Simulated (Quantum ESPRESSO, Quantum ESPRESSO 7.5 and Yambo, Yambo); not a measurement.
## Excitons of ZrS2 (P-3m1): kernels and approximations

Aim: follow the lowest exciton of ZrS2 (P-3m1) as the mesh is refined.

Method: PBE and many-body steps on it, plane waves, in Quantum ESPRESSO 7.5 and Yambo 5.3.0.

Most raw output is cut from this account.

### Step 1. Set-up

The structure is trigonal, space group P-3m1 (No. 164). The conventional cell has a = 3.691 Å, b = 3.691 Å, c = 6.041 Å, α = 90.00°, β = 90.00°, γ = 120.00°. Zr has 6 S at 2.57 Å nearest. Nearest to S lie 3 Zr at 2.57 Å. Farther neighbours and most contacts between anions are not listed.

The cell and positions are those that the Materials Project relaxed with its own functionals (PBE, PBE+U or r2SCAN), kept fixed.

### Step 2. Empty states on the mesh, 6×6×4 mesh, 117 bands

This step: Quantum ESPRESSO 7.5; DFT, PBE, plane waves, norm-conserving pseudopotentials.

The sums over transitions need many empty states on a uniform mesh; this step solves for them.

File pw.in:

```
&control
  calculation = 'nscf'
  prefix = 'x'
  outdir = 'o'
  pseudo_dir = 'pseudo'
/
&system
  ibrav = 0
  nat = 3
  ntyp = 2
  ecutwfc = 58.0
  nbnd = 117
  force_symmorphic = .true.
/
&electrons
  conv_thr = 1e-9
  electron_maxstep = 80
  diago_full_acc = .true.
  diago_thr_init = 5e-6
/
ATOMIC_SPECIES
  Zr 91.224 Zr.upf
  S 32.06 S.upf
CELL_PARAMETERS angstrom
  3.6913825498 0.0000000000 0.0000000000
  -1.8456912749 3.1968310632 0.0000000000
  0.0000000000 0.0000000000 6.0410770100
ATOMIC_POSITIONS crystal
  Zr 0.0000000000 0.0000000000 0.0000000000
  S 0.6666666667 0.3333333333 0.7620900300
  S 0.3333333333 0.6666666667 0.2379099700
K_POINTS automatic
  6 6 4 0 0 0
```

Command:

```sh
$ OMP_NUM_THREADS=1 mpirun -n 4 pw.x -nk 4 -in pw.in > pw.out
```

It took 21 s on 4 MPI ranks of Arm Neoverse V1, shared host; peak memory 0.34 GiB; 85 s of CPU time.

Numbers from this step:

- gap: 1.069 eV
- k of the valence top: 0, 0, 0
- k of the conduction bottom: 0, -0.5, -0.5
- least direct gap: 1.628 eV
- k points computed: 24
- lowest point of the top converged band, above the valence top: 64.7044 eV

On this mesh the gap is 1.069 eV.

The density comes from a self-consistent run that is not shown.

### Step 3. Conversion and set-up

This step: Yambo 5.3.0; conversion and set-up on PBE, plane waves, norm-conserving pseudopotentials.

The states are converted to the many-body program's format and the q mesh is built.

Command:

```sh
$ (cd o/x.save; p2y > p2y.log; mv SAVE ../..); yambo > setup.log
```

### Step 4. Screening and self-energy, 6×6×4 mesh, 117 bands, screening to 122.5 eV

Now the one-shot GW correction: screening in the RPA, then the self-energy of the levels asked for.

This step: G0W0 on PBE, plane waves, norm-conserving pseudopotentials.

File gw1.in:

```
HF_and_locXC
gw0
dyson
ppa
em1d
rim_cut
RandQpts= 1000000
RandGvec= 1 RL
EXXRLvcs= 58 Ry
VXCRLvcs= 232 Ry
Chimod= "HARTREE"
% BndsRnXp
 1 | 117 |
%
NGsBlkXp= 9 Ry
% LongDrXp
 1 | 1 | 1 |
%
% GbndRnge
 1 | 117 |
%
DysSolver= "n"
ExtendOut
PPAPntXp= 27.21138 eV
% QPkrange
 1 | 1 | 11 | 14 |
 12 | 12 | 11 | 14 |
%
```

Command:

```sh
$ OMP_NUM_THREADS=1 mpirun -n 4 yambo -F gw1.in -J gw1 -C gw1 > gw1.log
```

This step gave:

```
G0W0 gap on the points computed              : 2.126 eV
starting gap on the mesh                     : 1.069 eV
k of the valence top                         : 0, 0, 0
k of the conduction bottom                   : 0, -0.5, -0.5
least direct G0W0 gap on the computed points : 2.881 eV
```

The gap on the mesh goes from 1.07 eV to 2.13 eV, a correction of +1.06 eV.

The gap opens by 1.056 eV; the next steps shift the empty bands rigidly by 1.254 eV, the correction at the start's least direct gap.

### Step 5. Empty states on the mesh, 6×6×4 mesh, 28 bands

This step: Quantum ESPRESSO 7.5; DFT, PBE, plane waves, norm-conserving pseudopotentials.

pw.in, as its differences from that of step 2:

```diff
@@ -11,3 +11,3 @@
   ecutwfc = 58.0
-  nbnd = 117
+  nbnd = 28
   force_symmorphic = .true.
```

Command:

```sh
$ OMP_NUM_THREADS=1 mpirun -n 4 pw.x -nk 4 -in pw.in > pw.out
```

Wall time 4.6 s (4 MPI ranks); peak memory 0.23 GiB.

This step gave:

```yaml
gap: 1.069 eV
k_of_the_valence_top: 0, 0, 0
k_of_the_conduction_bottom: 0, -0.5, -0.5
least_direct_gap: 1.628 eV
k_points_computed: 24
lowest_point_of_the_top_converged_band_above_the_valence_top: 13.69 eV
```

On this mesh the gap is 1.069 eV.

### Step 6. Conversion and set-up

This step: Yambo 5.3.0; conversion and set-up on PBE, plane waves, norm-conserving pseudopotentials.

Command:

```sh
$ (cd o/x.save; p2y > p2y.log; mv SAVE ../..); yambo > setup.log
```

### Step 7. Excitons

Optical absorption needs the electron-hole interaction, solved here in a basis of vertical transitions on the mesh.

This step: Bethe-Salpeter equation on PBE with a scissors shift, plane waves, norm-conserving pseudopotentials.

File bse3.in:

```
optics
bss
bse
em1s
dipoles
rim_cut
RandQpts= 1000000
RandGvec= 1 RL
Chimod= "HARTREE"
BSKmod= "SEX"
BSEmod= "resonant"
BSSmod= "d"
BSENGexx= 20 Ry
BSENGBlk= 4 Ry
% BSEQptR
 1 | 1 |
%
% BSEBands
 10 | 15 |
%
% BEnRange
 0 | 5 | eV
%
% BDmRange
 0.1 | 0.1 | eV
%
BEnSteps= 101
% BLongDir
 1 | 0 | 0 |
%
% BndsRnXs
 5 | 28 |
%
NGsBlkXs= 4 Ry
% LongDrXs
 1 | 1 | 1 |
%
% KfnQP_E
 1.254 | 1.0 | 1.0 |
%
WRbsWF
FFTGvecs= 30 Ry
```

Command:

```sh
$ OMP_NUM_THREADS=1 mpirun -n 4 yambo -F bse3.in -J bse3 -C bse3 > bse3.log
```

Numbers from this step:

* transitions in the window: 1296
* direct gap of the transition levels: 2.882 eV
* lowest state: 2.580 eV
* first strong exciton (over a fiftieth of the strongest listed): 2.602 eV
* binding of the lowest state below the direct gap: 0.3021 eV
* Coulomb term of one mesh cell: 0.2011 eV

The binding is 1.5 times the screened Coulomb term of one mesh cell (0.20 eV), so it is not shown settled.

The lowest state lies at 2.580 eV, 0.302 eV under the direct gap.

Lines within 3 meV are set at the lowest of them, and the highest group, which the list may cut short, is left out. Exciton lines, with heights relative to the strongest:

```
position (eV)  lines merged  strength, relative
        2.580             1                 0.0
        2.602             2                 100
        2.606             1                 0.0
        2.635             2                 6.6
        2.724             1                 0.0
        2.731             2                 0.0
        2.737             2                 1.7
        2.765             1                 0.0
        2.803             2                 5.9
        2.810             4                 1.5
        2.816             4                 0.0
```

The ε₂ has structure finer than the step of the table below, so its rows give means over 0.2 eV, whole bins alone (the curve runs from 0 to 5 eV). Peaks (eV: height): BSE 2.60: 23.8, 3.15: 32.7, 4.95: 9.27; no electron-hole interaction 2.95: 15.9, 3.55: 37.2.

Field along x; broadening 0.1 eV; transition window only. Limits: finite bands, cutoff and mesh; no spin-orbit coupling; exciton not shown settled in the k mesh. Table of ε₂ by photon energy; means over each step:

```
photon energy (eV)    BSE  no electron-hole interaction
               0.2  0.117                        0.0844
               0.4  0.135                        0.0954
               0.6  0.159                         0.109
               0.8  0.189                         0.126
               1.0  0.230                         0.147
               1.2  0.286                         0.174
               1.4  0.367                         0.210
               1.6  0.491                         0.260
               1.8  0.700                         0.331
               2.0   1.10                         0.439
               2.2   2.08                         0.621
               2.4   6.17                         0.974
               2.6   19.4                          1.90
               2.8   14.6                          6.36
               3.0   28.6                          13.4
               3.2   25.4                          9.49
               3.4   9.97                          20.7
               3.6   5.44                          32.5
               3.8   3.88                          15.7
               4.0   2.10                          7.27
               4.2   1.68                          4.51
               4.4   2.67                          2.60
               4.6   3.78                          2.17
               4.8   6.42                          3.44
```

### Step 8. Triplet (no exchange term)

bse4.in, as its differences from bse3.in of step 7:

```diff
@@ -12,3 +12,3 @@
 BSSmod= "d"
-BSENGexx= 20 Ry
+BSENGexx= 1 RL
 BSENGBlk= 4 Ry
```

Command:

```sh
$ OMP_NUM_THREADS=1 mpirun -n 4 yambo -F bse4.in -J bse4,bse3_W -C bse4 > bse4.log
```

The lowest triplet lies at 2.568 eV; without spin-orbit coupling triplets are dark, so no spectrum is read.

### Step 9. Empty states on the mesh, 9×9×6 mesh, 28 bands

This step: Quantum ESPRESSO 7.5; DFT, PBE, plane waves, norm-conserving pseudopotentials.

pw.in, as its differences from that of step 5:

```diff
@@ -32,2 +32,2 @@
 K_POINTS automatic
-  6 6 4 0 0 0
+  9 9 6 0 0 0
```

Command:

```sh
$ OMP_NUM_THREADS=1 mpirun -n 4 pw.x -nk 4 -in pw.in > pw.out
```

Elapsed: 11 s, on 4 MPI ranks; peak memory 0.24 GiB; 42 s of CPU time.

This step gave:

| Quantity | Value |
| --- | --- |
| gap | 1.050 eV |
| k of the valence top | 0, 0.1111, 0 |
| k of the conduction bottom | 0, 0.4444, -0.5 |
| least direct gap | 1.628 eV |
| k points computed | 62 |
| lowest point of the top converged band, above the valence top | 13.64 eV |

On this mesh the gap is 1.050 eV.

### Step 10. Conversion and set-up

This step: Yambo 5.3.0; conversion and set-up on PBE, plane waves, norm-conserving pseudopotentials.

Command:

```sh
$ (cd o/x.save; p2y > p2y.log; mv SAVE ../..); yambo > setup.log
```

### Step 11. k mesh (9×9×6)

This step: Bethe-Salpeter equation on PBE with a scissors shift, plane waves, norm-conserving pseudopotentials.

bse6.in, as its differences from bse4.in of step 8:

```diff
@@ -12,3 +12,3 @@
 BSSmod= "d"
-BSENGexx= 1 RL
+BSENGexx= 20 Ry
 BSENGBlk= 4 Ry
@@ -18,3 +18,3 @@
 % BSEBands
- 10 | 15 |
+ 10 | 14 |
 %
```

Command:

```sh
$ OMP_NUM_THREADS=1 mpirun -n 4 yambo -F bse6.in -J bse6 -C bse6 > bse6.log
```

This step gave:

- transitions in the window: 2916
- direct gap of the transition levels: 2.882 eV
- lowest state: 2.672 eV
- first strong exciton (over a fiftieth of the strongest listed): 2.678 eV
- binding of the lowest state below the direct gap: 0.2102 eV
- Coulomb term of one mesh cell: 0.1478 eV

The binding is 1.4 times the screened Coulomb term of one mesh cell (0.15 eV), so it is not shown settled.

The lowest state lies at 2.672 eV, 0.210 eV under the direct gap.

The window of bands is narrower than in the first exciton run, so this row is not like for like with it.

The program warns that the window of bands cuts a degenerate level, which breaks the symmetry of states and spectrum.

### Step 12. Triplet (no exchange term)

bse7.in, as its differences from bse6.in of step 11:

```diff
@@ -12,3 +12,3 @@
 BSSmod= "d"
-BSENGexx= 20 Ry
+BSENGexx= 1 RL
 BSENGBlk= 4 Ry
```

Command:

```sh
$ OMP_NUM_THREADS=1 mpirun -n 4 yambo -F bse7.in -J bse7,bse6_W -C bse7 > bse7.log
```

The lowest triplet lies at 2.652 eV; without spin-orbit coupling triplets are dark, so no spectrum is read.

The program warns that the window of bands cuts a degenerate level, which breaks the symmetry of states and spectrum.

### Step 13. Empty states on the mesh, 12×12×6 mesh, 28 bands

This step: Quantum ESPRESSO 7.5; DFT, PBE, plane waves, norm-conserving pseudopotentials.

pw.in, as its differences from that of step 9:

```diff
@@ -32,2 +32,2 @@
 K_POINTS automatic
-  9 9 6 0 0 0
+  12 12 6 0 0 0
```

Command:

```sh
$ OMP_NUM_THREADS=1 mpirun -n 4 pw.x -nk 4 -in pw.in > pw.out
```

Run time: 16 s. Hardware: 4 MPI ranks; peak memory 0.24 GiB.

Numbers from this step:

```yaml
gap: 1.031 eV
k_of_the_valence_top: 0, 0.0833, 0
k_of_the_conduction_bottom: 0, -0.5, -0.5
least_direct_gap: 1.628 eV
k_points_computed: 100
lowest_point_of_the_top_converged_band_above_the_valence_top: 13.65 eV
```

On this mesh the gap is 1.031 eV.

### Step 14. Conversion and set-up

This step: Yambo 5.3.0; conversion and set-up on PBE, plane waves, norm-conserving pseudopotentials.

Command:

```sh
$ (cd o/x.save; p2y > p2y.log; mv SAVE ../..); yambo > setup.log
```

### Step 15. k mesh (12×12×6)

This step: Bethe-Salpeter equation on PBE with a scissors shift, plane waves, norm-conserving pseudopotentials.

bse9.in, as its differences from bse7.in of step 12:

```diff
@@ -12,3 +12,3 @@
 BSSmod= "d"
-BSENGexx= 1 RL
+BSENGexx= 20 Ry
 BSENGBlk= 4 Ry
@@ -18,3 +18,3 @@
 % BSEBands
- 10 | 14 |
+ 11 | 14 |
 %
```

Command:

```sh
$ OMP_NUM_THREADS=1 mpirun -n 4 yambo -F bse9.in -J bse9 -C bse9 > bse9.log
```

This step gave:

| Property | Result |
| --- | --- |
| transitions in the window | 3456 |
| direct gap of the transition levels | 2.882 eV |
| lowest state | 2.713 eV |
| first strong exciton (over a fiftieth of the strongest listed) | 2.713 eV |
| binding of the lowest state below the direct gap | 0.1689 eV |
| Coulomb term of one mesh cell | 0.1248 eV |

The binding is 1.4 times the screened Coulomb term of one mesh cell (0.12 eV), so it is not shown settled.

The lowest state lies at 2.713 eV, 0.169 eV under the direct gap.

The window of bands is narrower than in the first exciton run, so this row is not like for like with it.

The program warns that the window of bands cuts a degenerate level, which breaks the symmetry of states and spectrum.

### Step 16. Triplet (no exchange term)

bse10.in, as its differences from bse9.in of step 15:

```diff
@@ -12,3 +12,3 @@
 BSSmod= "d"
-BSENGexx= 20 Ry
+BSENGexx= 1 RL
 BSENGBlk= 4 Ry
```

Command:

```sh
$ OMP_NUM_THREADS=1 mpirun -n 4 yambo -F bse10.in -J bse10,bse9_W -C bse10 > bse10.log
```

The lowest triplet lies at 2.693 eV; without spin-orbit coupling triplets are dark, so no spectrum is read.

The program warns that the window of bands cuts a degenerate level, which breaks the symmetry of states and spectrum.

### Step 17. Empty states on the mesh, 12×12×8 mesh, 28 bands

This step: Quantum ESPRESSO 7.5; DFT, PBE, plane waves, norm-conserving pseudopotentials.

pw.in, as its differences from that of step 13:

```diff
@@ -32,2 +32,2 @@
 K_POINTS automatic
-  12 12 6 0 0 0
+  12 12 8 0 0 0
```

Command:

```sh
$ OMP_NUM_THREADS=1 mpirun -n 4 pw.x -nk 4 -in pw.in > pw.out
```

Elapsed: 22 s, on 4 MPI ranks; peak memory 0.23 GiB; 87 s of CPU time.

This step gave:

| Quantity | Value |
| --- | --- |
| gap | 1.031 eV |
| k of the valence top | 0, 0.0833, 0 |
| k of the conduction bottom | 0, -0.5, -0.5 |
| least direct gap | 1.628 eV |
| k points computed | 131 |
| lowest point of the top converged band, above the valence top | 13.65 eV |

On this mesh the gap is 1.031 eV.

### Step 18. Conversion and set-up

This step: Yambo 5.3.0; conversion and set-up on PBE, plane waves, norm-conserving pseudopotentials.

Command:

```sh
$ (cd o/x.save; p2y > p2y.log; mv SAVE ../..); yambo > setup.log
```

(Continued in part 2 of 2.)

[Paths, hosts, dates, memory and timing lines, banners, echoed tables and standing remarks are left out of the program output.]

[Logs are printed without paths, hosts, clocks, repeated set-up lines and the standing remarks that a program may print on its own settings, such as how far it seeks lower states.]

[Runs of the session that timed out or met a known fault of the program may be left out.]

[Hosts, paths, dates, database ids (printed as entryN), source tags and the programs' standing remarks are cut or masked in the printed files.]
